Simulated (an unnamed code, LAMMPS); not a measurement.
## A ladder of settings on amorphous Si (100 atoms)

Aim: see how far forces, energy and pressure of amorphous Si (100 atoms) move when the settings change, and what each change costs. A setting counts as converged where the r.m.s. difference of forces stays under 1 % of the r.m.s. force.

Method: Kohn-Sham DFT, PBE, PAW (set soft_2), plane waves, in the unnamed code.

**What experiment says.** Si-Si coordination number quoted from the high-resolution X-ray diffraction study of Laaziri et al (as quoted in “Relationship between diffraction peak, network topology, and amorphous-forming ability in silicon and silica”, 2021, PMC8590056): number of Si about Si 3.9.

## Step 1: Set-up

The cell holds 100 atoms: 100 Si. Cell: a = 12.727 Å, b = 12.727 Å, c = 12.727 Å, α = 90.0°, β = 90.0°, γ = 90.0°. 100 atoms (100 Si) placed at random at 2.26 g/cm³, melted at 2500 K for 10 ps at fixed volume with the EDIP (Justo, Bazant, Kaxiras, Bulatov and Yip, Phys. Rev. B 58, 2539 (1998)). Quenched from 2500 K to 700 K at 500 K/ps and fixed volume, annealed at 700 K for 50 ps, held 5 ps.

What the set-up can't give: The quench rate of 500 K/ps is many orders above laboratory rates, so the cell is likely richer in defects and strain than a real sample. The network of bonds at the start is that of the classical potential that made the cell, and needn't be the one that DFT or experiment would give. Sampling is at Γ alone, for a cell whose shortest periodic width is 13 Å.

## Step 2: Making the structure

A classical potential makes the cell, at a small fraction of what the same run would cost in DFT.

This step: classical MD, EDIP (Justo, Bazant, Kaxiras, Bulatov and Yip, Phys. Rev. B 58, 2539 (1998)) (LAMMPS 22 Jul 2025 - Update 4).

File in.lmp:

```
# melt-quench of Si100
units metal
atom_style atomic
boundary p p p
region box block 0 12.7275 0 12.7275 0 12.7275
create_box 1 box
mass 1 28.0850   # Si
create_atoms 1 random 100 115948 NULL overlap 1.97 maxtry 2000
pair_style edip
pair_coeff * * Si.edip Si
neigh_modify delay 0 every 1 check yes
thermo_style custom step time temp pe press density
thermo_modify norm yes
timestep 0.001
thermo 100
min_style cg
minimize 1e-4 1e-4 200 2000
reset_timestep 0
velocity all create 2500 115949 mom yes dist gaussian
fix lim all nve/limit 0.05
fix lan all langevin 2500 2500 0.1 115950 zero yes
thermo 500
run 1000 post no
unfix lim
unfix lan
thermo 1666
fix md all nvt temp 2500 2500 0.1
run 10000 post no
unfix md
thermo 360
fix md all nvt temp 2500 700 0.1
run 3600 post no
unfix md
thermo 2500
# [... 8 lines left out ...]
fix md all nvt temp 700 700 0.1
run 10000 post no
unfix md
thermo 2500
fix md all nvt temp 700 700 0.1
run 5000 post no
unfix md
write_dump all custom glass.dump id type xs ys zs modify sort id
```

On the command line:

```
> lmp -in in.lmp -log none -nocite
```

Numbers of over 12 decimals in the logs are rounded to 6 here.

The program printed:

```text
LAMMPS (22 Jul 2025 - Update 4)
Created orthogonal box = (0 0 0) to (12.7275 12.7275 12.7275)
Created 100 atoms
   Step          Time           Temp          PotEng         Press         Density
         0   0              0             -3.0813722      6016.885       2.2620082
        38   0.038          0             -4.0745105      6445.2587      2.2620082
Minimization stats:
  Stopping criterion = energy tolerance
  Energy initial, next-to-last, final =
       -3.081372214173  -4.07415538248332  -4.07451047456561
  Force two-norm initial, final = 52.229491 3.5336634
  Iterations, force evaluations = 38 54
   Step          Time           Temp          PotEng         Press         Density
         0   0              2500          -4.0745105      23019.346      2.2620082
       500   0.5            2733.2479     -3.8844358      1773.5314      2.2620082
      1000   1              2238.6993     -3.8961575      20560.618      2.2620082
   Step          Time           Temp          PotEng         Press         Density
      1000   1              2238.6993     -3.8961575      20560.618      2.2620082
      1666   1.666          2630.0642     -3.8749325      16234.541      2.2620082
[... 1 lines left out ...]
      4998   4.998          2462.9187     -3.8549845      18810.072      2.2620082
      6664   6.664          2987.7702     -3.8578904      12368.551      2.2620082
      8330   8.33           2177.9755     -3.8950504      7323.9139      2.2620082
      9996   9.996          2168.2788     -3.8559485      4177.786       2.2620082
[... 1 line left out ...]
   Step          Time           Temp          PotEng         Press         Density
[... 12 lines left out ...]
   Step          Time           Temp          PotEng         Press         Density
[... 4 lines left out ...]
   Step          Time           Temp          PotEng         Press         Density
[... 8 lines left out ...]
   Step          Time           Temp          PotEng         Press         Density
[... 4 lines left out ...]
   Step          Time           Temp          PotEng         Press         Density
     79600   79.6           741.09604     -4.2715901      12371.149      2.2620082
     80000   80             642.02452     -4.2820693      6911.6475      2.2620082
     82500   82.5           661.23388     -4.2990562      6210.2971      2.2620082
     84600   84.6           743.87936     -4.2868654     -5959.5345      2.2620082
```

## Step 3: Plane-wave single point

The first run fixes the reference, at a cutoff of 420 eV.

File input.yaml:

```yaml
crystal:
  lattice:
    - [12.7275, 0.0, 0.0]
    - [0.0, 12.7275, 0.0]
    - [0.0, 0.0, 12.7275]
  atoms:
    - { symbol: Si, position: [0.63766, 0.36053, 0.6339] }
    - { symbol: Si, position: [0.68604, 0.11519, 0.72643] }
    - { symbol: Si, position: [0.17468, 0.63856, 0.27994] }
    - { symbol: Si, position: [0.15041, 0.36638, 0.40521] }
    - { symbol: Si, position: [0.76297, 0.65288, 0.94255] }
    - { symbol: Si, position: [0.07626, 0.33436, 0.71234] }
    - { symbol: Si, position: [0.59077, 0.24704, 0.21571] }
    - { symbol: Si, position: [0.0761, 0.84058, 0.10534] }
    - { symbol: Si, position: [0.02313, 0.5449, 0.03905] }
    - { symbol: Si, position: [0.55503, 0.99529, 0.53145] }
    - { symbol: Si, position: [0.42397, 0.60952, 0.35348] }
    - { symbol: Si, position: [0.81042, 0.38319, 0.85508] }
    - { symbol: Si, position: [0.07527, 0.45578, 0.54581] }
    - { symbol: Si, position: [0.69997, 0.54184, 0.6576] }
    - { symbol: Si, position: [0.50184, 0.5152, 0.12316] }
    - { symbol: Si, position: [0.75446, 0.16826, 0.40931] }
    - { symbol: Si, position: [0.28697, 0.18545, 0.9147] }
    - { symbol: Si, position: [0.90155, 0.47372, 0.46216] }
    - { symbol: Si, position: [0.83322, 0.55437, 0.09323] }
    - { symbol: Si, position: [0.6469, 0.32289, 0.45177] }
    - { symbol: Si, position: [0.15632, 0.88536, 0.41262] }
    - { symbol: Si, position: [0.05963, 0.73795, 0.74448] }
    - { symbol: Si, position: [0.68832, 0.72614, 0.2153] }
    - { symbol: Si, position: [0.17837, 0.68377, 0.61869] }
    - { symbol: Si, position: [0.87176, 0.54723, 0.63865] }
    - { symbol: Si, position: [0.08804, 0.02992, 0.79588] }
    - { symbol: Si, position: [0.96171, 0.46268, 0.77476] }
    - { symbol: Si, position: [0.7411, 0.47185, 0.36132] }
    - { symbol: Si, position: [0.60324, 0.57615, 0.27903] }
    - { symbol: Si, position: [0.82106, 0.37343, 0.03769] }
    - { symbol: Si, position: [0.2768, 0.03918, 0.0339] }
    - { symbol: Si, position: [0.93311, 0.6472, 0.41551] }
    - { symbol: Si, position: [0.40605, 0.62179, 0.86218] }
    - { symbol: Si, position: [0.15264, 0.06201, 0.47596] }
    - { symbol: Si, position: [0.42134, 0.64061, 0.52606] }
    - { symbol: Si, position: [0.9483, 0.96858, 0.04935] }
    - { symbol: Si, position: [0.05474, 0.20878, 0.40373] }
    - { symbol: Si, position: [0.06649, 0.96206, 0.25851] }
    - { symbol: Si, position: [0.21281, 0.4513, 0.24408] }
    - { symbol: Si, position: [0.89501, 0.27937, 0.46884] }
    - { symbol: Si, position: [0.78681, 0.72748, 0.49597] }
    - { symbol: Si, position: [0.39646, 0.4345, 0.26397] }
    - { symbol: Si, position: [0.41352, 0.01945, 0.17252] }
    - { symbol: Si, position: [0.88068, 0.68676, 0.22852] }
    - { symbol: Si, position: [0.62321, 0.74505, 0.04333] }
    - { symbol: Si, position: [0.03022, 0.23597, 0.01858] }
    - { symbol: Si, position: [0.78072, 0.27628, 0.70568] }
    - { symbol: Si, position: [0.38987, 0.84467, 0.1057] }
    - { symbol: Si, position: [0.43761, 0.12581, 0.43148] }
    - { symbol: Si, position: [0.30666, 0.15677, 0.5537] }
    - { symbol: Si, position: [0.36076, 0.78979, 0.78738] }
    - { symbol: Si, position: [0.51444, 0.0894, 0.78233] }
    - { symbol: Si, position: [0.32334, 0.32648, 0.46324] }
    - { symbol: Si, position: [0.45735, 0.36666, 0.00333] }
    - { symbol: Si, position: [0.22146, 0.87095, 0.00309] }
    - { symbol: Si, position: [0.84878, 0.19268, 0.04435] }
    - { symbol: Si, position: [0.01321, 0.03819, 0.61698] }
    - { symbol: Si, position: [0.91815, 0.95795, 0.84849] }
    - { symbol: Si, position: [0.80738, 0.14377, 0.21829] }
    - { symbol: Si, position: [0.37003, 0.19988, 0.73058] }
    - { symbol: Si, position: [0.55604, 0.10907, 0.09545] }
    - { symbol: Si, position: [0.5149, 0.83482, 0.62432] }
    - { symbol: Si, position: [0.98738, 0.13998, 0.24573] }
    - { symbol: Si, position: [0.4779, 0.18419, 0.9456] }
    - { symbol: Si, position: [0.18262, 0.8676, 0.8181] }
    - { symbol: Si, position: [0.25798, 0.37861, 0.95598] }
    - { symbol: Si, position: [0.78764, 0.9676, 0.15178] }
    - { symbol: Si, position: [0.36373, 0.46928, 0.58492] }
    - { symbol: Si, position: [0.50868, 0.90334, 0.79466] }
    - { symbol: Si, position: [0.34496, 0.85402, 0.39596] }
    - { symbol: Si, position: [0.67665, 0.99596, 0.00619] }
    - { symbol: Si, position: [0.86362, 0.91265, 0.60013] }
    - { symbol: Si, position: [0.33033, 0.80014, 0.58995] }
    - { symbol: Si, position: [0.12737, 0.39162, 0.0842] }
    - { symbol: Si, position: [0.20089, 0.50309, 0.68299] }
    - { symbol: Si, position: [0.65853, 0.91309, 0.27648] }
    - { symbol: Si, position: [0.94712, 0.21978, 0.62484] }
    - { symbol: Si, position: [0.6786, 0.52218, 0.84607] }
    [... 16 atom lines left out ...]
    - { symbol: Si, position: [0.51016, 0.45675, 0.84522] }
    - { symbol: Si, position: [0.73104, 0.0484, 0.55637] }
    - { symbol: Si, position: [0.79061, 0.09158, 0.88338] }
    - { symbol: Si, position: [0.6562, 0.84975, 0.88782] }
    - { symbol: Si, position: [0.48332, 0.9674, 0.35146] }
    - { symbol: Si, position: [0.10296, 0.08203, 0.10703] }
kpoints:
  mp_grid: { grid: [1, 1, 1] }
hamiltonian:
  xc: pbe
scf:
  occupations: { method: gaussian, width: 0.05 }
output:
  forces: true
  stress: true
  populations: intrinsic
  dos:
    method: { smearing: { sigma: 0.15 } }
    de: 0.1
    projected: { site_lists: { Si: [Si] } }
  eigenvalues: true
  write_density: true
  write_potential: true
  volumetric_format: npy
  elf: true
```

On the command line:

```
> dft run input.yaml --threads 4 --pin off --max-ram 8192MiB --backend cpu --events-out ev --progress --plain --runs-dir out
```

The program printed:

```text
Engine: dft, aarch64-unknown-linux-gnu
Pseudopotentials: kind: paw
Pseudopotential: Si, paw, valence charge 4, recommended cutoff 420 eV (normal), Si.paw
Functional definition: PBE
  parameter kappa = 0.804
  parameter beta = 0.066725
  exchange = pbe_x(kappa = kappa, mu = beta*pi^2/3)
  correlation = pbe_c(beta = beta)
Crystal: 100 atoms, lattice volume = 2061.718 Å³
Basis set: ecut = 420 eV, 40339 PW (Γ), exchange–correlation on 180×180×180 points (8 copies of the dense FFT grid, shifted against one another)
Bands: 300, of which v1, the nominal top of the filled ones, is band 200 counted from 1 (199 counted from 0)
Symmetry: 1 space group operations
Space group: P1 (ITA 1), of the structure as read, at distance tolerance 1.3e-4 Å
k-points: 1
Non-local potential: Si, projectors of the file, l = 0: 2, l = 1: 2, l = 2: 2
PAW form: soft (Blöchl's): semilocal exchange-correlation on the pseudo side does not see the compensation charge
PAW one-centre angular grid: Si, 110 points (default); XC on 64 Gauss nodes
Initial density: superposition of atomic densities (neutral atoms: chi_scale 0, normalization atom), corrected by the library's trained network
Initial wavefunctions: pseudopotential atomic-orbital guess
Functional: x = pbe(κ = 0.804, μ = 0.219515), c = pbe(β = 0.066725)
SCF iter   1: F=—  HF=-63542.054024 eV  |F-HF|=—  |Δ(HF+E_count)|=         —  Δρ=4.33e-3  dr2=1.32e0  ethr=1.77e-3  ⟨swp⟩=6.0  Hψ=1395  notcnv=0  defer=48
preconditioner: auto → Resta (q_TF=auto, 2.076 Å⁻¹)  ε∞=5.9  [insulator: Δε(μ)=0.129 eV  Ē_g=7.411 eV  σ=0.050 eV  W_gap=0.93  n_scr=304 (ndim 8)  ℏωp=16.4 eV  f_vac=0.005  D(μ)=8.57/eV (n_scr^D=26)  ε∞_Penn≈5.9]
SCF iter   2: F=—  HF=-63541.900587 eV  |F-HF|=—  |Δ(HF+E_count)|=   1.53e-1  Δρ=2.26e-3  dr2=2.28e-1  ethr=3.29e-4  ⟨swp⟩=1.0  Hψ=345  notcnv=0  defer=55
SCF iter   3: F=—  HF=-63541.870793 eV  |F-HF|=—  |Δ(HF+E_count)|=   2.98e-2  Δρ=4.75e-4  dr2=7.45e-3  ethr=5.70e-5  ⟨swp⟩=3.0  Hψ=492  notcnv=0  defer=56
SCF iter   4: F=—  HF=-63541.872691 eV  |F-HF|=—  |Δ(HF+E_count)|=   1.90e-3  Δρ=1.39e-4  dr2=1.15e-3  ethr=1.86e-6  ⟨swp⟩=3.0  Hψ=464  notcnv=0  defer=56
SCF iter   5: F=—  HF=-63541.873359 eV  |F-HF|=—  |Δ(HF+E_count)|=   6.68e-4  Δρ=4.81e-5  dr2=1.97e-4  ethr=2.88e-7  ⟨swp⟩=2.0  Hψ=332  notcnv=0  defer=56
SCF iter   6: F=—  HF=-63541.873571 eV  |F-HF|=—  |Δ(HF+E_count)|=   2.11e-4  Δρ=1.86e-5  dr2=2.98e-5  ethr=4.94e-8  ⟨swp⟩=2.0  Hψ=333  notcnv=0  defer=56
SCF iter   7: F=—  HF=-63541.873575 eV  |F-HF|=—  |Δ(HF+E_count)|=   4.35e-6  Δρ=6.60e-6  dr2=3.20e-6  ethr=7.45e-9  ⟨swp⟩=2.0  Hψ=498  notcnv=0  defer=89
SCF iter   8: F=—  HF=-63541.873579 eV  |F-HF|=—  |Δ(HF+E_count)|=   4.47e-6  Δρ=2.37e-6  dr2=4.61e-7  ethr=8.01e-10  ⟨swp⟩=2.0  Hψ=406  notcnv=0  defer=89
SCF iter   9: F=-63541.873580 eV  HF=-63541.873580 eV  |F-HF|=1.64e-8  |Δ(HF+E_count)|=   5.61e-7  Δρ=8.96e-7  dr2=6.69e-8  ethr=2.50e-11  ⟨swp⟩=25.0  Hψ=3125  notcnv=0
SCF 1 converged in 9 iterations: F = -63541.873580 eV  dr2 = 6.69e-8
  greatest PAW one-centre occupation: 0.676 electrons in one spin orbital (limit 2), on the Si atom at site 55 (counted from 0), in its partial waves of l = 0
SCF converged after 9 iterations
Free energy (F): -63541.873580 eV
Harris-Foulkes:  -63541.873580 eV  (|F-HF|=1.64e-8)
Internal energy: -63541.842758 eV  (E = F + TS)
E sigma→0 (E₀):  -63541.858169 eV
Entropy (-TS):   -0.030822 eV (-0.308 meV/atom)
Fermi energy:    6.096159 eV
--- Per-component energies (eV) ---
  E_band       = 391.852808
  E_kinetic    = 3963.834691
  E_local      = -3438.483673  (includes V_loc(G=0)·N_el)
  E_nonlocal   = 2576.406718
  E_hartree    = 1076.829231
  E_xc         = -5493.180932
  E_vxc        = -4638.870357  (∫ρ·V_xc dr)
  E_paw        = -51253.237834  (= ΣΔE_a)
  E_vpaw       = -224.692112  (= ΣTr[D̂ρ^β])
  E_aug_tail   = 0.000653  (compensation charges beyond the density's cutoff)
  E_ewald      = -10974.011612
  E_smearing   = -0.030822  (= −TS)
  E_closure    = -0.000000  (closes the sum)
  Σ components = -63541.873580   (vs F -63541.873580, Δ=0.00e0)
--- Forces (eV/Å), atoms counted from 1 ---
  atom   1  Si     0.09635863     0.99573336    -0.58677230
  atom   2  Si     0.60936005     0.33258807     0.30830366
  atom   3  Si    -0.40804644    -0.70170640     0.88286670
  atom   4  Si     1.11260261    -0.11544561    -0.74864500
  atom   5  Si     0.00006308    -0.10490919     1.19611775
  atom   6  Si    -0.08727231    -0.49567957    -0.40810544
  atom   7  Si     0.38342932     0.57440247    -0.57094161
  atom   8  Si    -0.33614037     1.99344507    -0.08058062
  atom   9  Si    -0.40892203    -0.41865970    -0.13309585
  atom  10  Si    -0.21722637     0.01251877    -0.34460354
  atom  11  Si     0.41954947    -0.65511758    -2.22362943
  atom  12  Si    -0.24441566     1.16265213    -0.53740152
  atom  13  Si     0.07653363    -0.36453767     0.27457038
  atom  14  Si    -2.58624799    -0.31061579     0.73736909
[...]
atom  99  Si    -0.24181859    -0.42874643    -0.17780466
  atom 100  Si    -0.73800944     0.43070167    -0.80570837
  max |Σ_I F_I| component: 1.86e-5 eV/Å
--- Stress (GPa, compression-positive) ---
       -1.115373       0.560103      -0.268133
        0.560103      -1.762747      -0.185415
       -0.268133      -0.185415      -0.088361
  P = ⅓ Tr σ = -0.9888 GPa (-9.888 kbar)
--- Band table (eV) ---
  k-point 0: bands = ["-6.2998", "-5.8141", "-5.6751", "-5.4820", [... 284 levels ...], "9.8070", "9.8389", "9.8905", "9.9042", "9.9436", "9.9929", "10.0332", "10.0363", "10.0552", "10.0608", "10.1214", "10.1397"]
--- intrinsic populations: 100 sites ---
  site symbol       q [e]
     0     Si      3.9674
     1     Si      4.0187
     2     Si      3.9788
[...]
99     Si      4.0020
  spilling = 0.000000 (of n_electrons = 400.000000)
```

Elapsed: 24 s, on 4 threads of Arm Neoverse V2, shared host; peak memory 2.1 GiB; 90 s of CPU time.

Numbers from this run:

| Property | Result |
| --- | --- |
| free energy | -63541.8736 eV |
| free energy per atom | -635.4187 eV/atom |
| SCF cycles | 9 |
| pressure | -0.9888 GPa |
| r.m.s. force component | 0.702 eV/Å |
| longest force | 2.707 eV/Å |
| Fermi energy | 6.096 eV |
| levels partly filled by over 2 per cent | 2 |

The r.m.s. force component of 0.70 eV/Å and the pressure of -0.99 GPa set the scale for the differences below.

(Part 1 of 3 ends here.)

[Logs are printed without paths, hosts, clocks, repeated set-up lines and the standing remarks that a program may print on its own settings, such as how far it seeks lower states.]

[Hosts, paths, dates, database ids (printed as entryN), source tags and the programs' standing remarks are cut or masked in the printed files.]
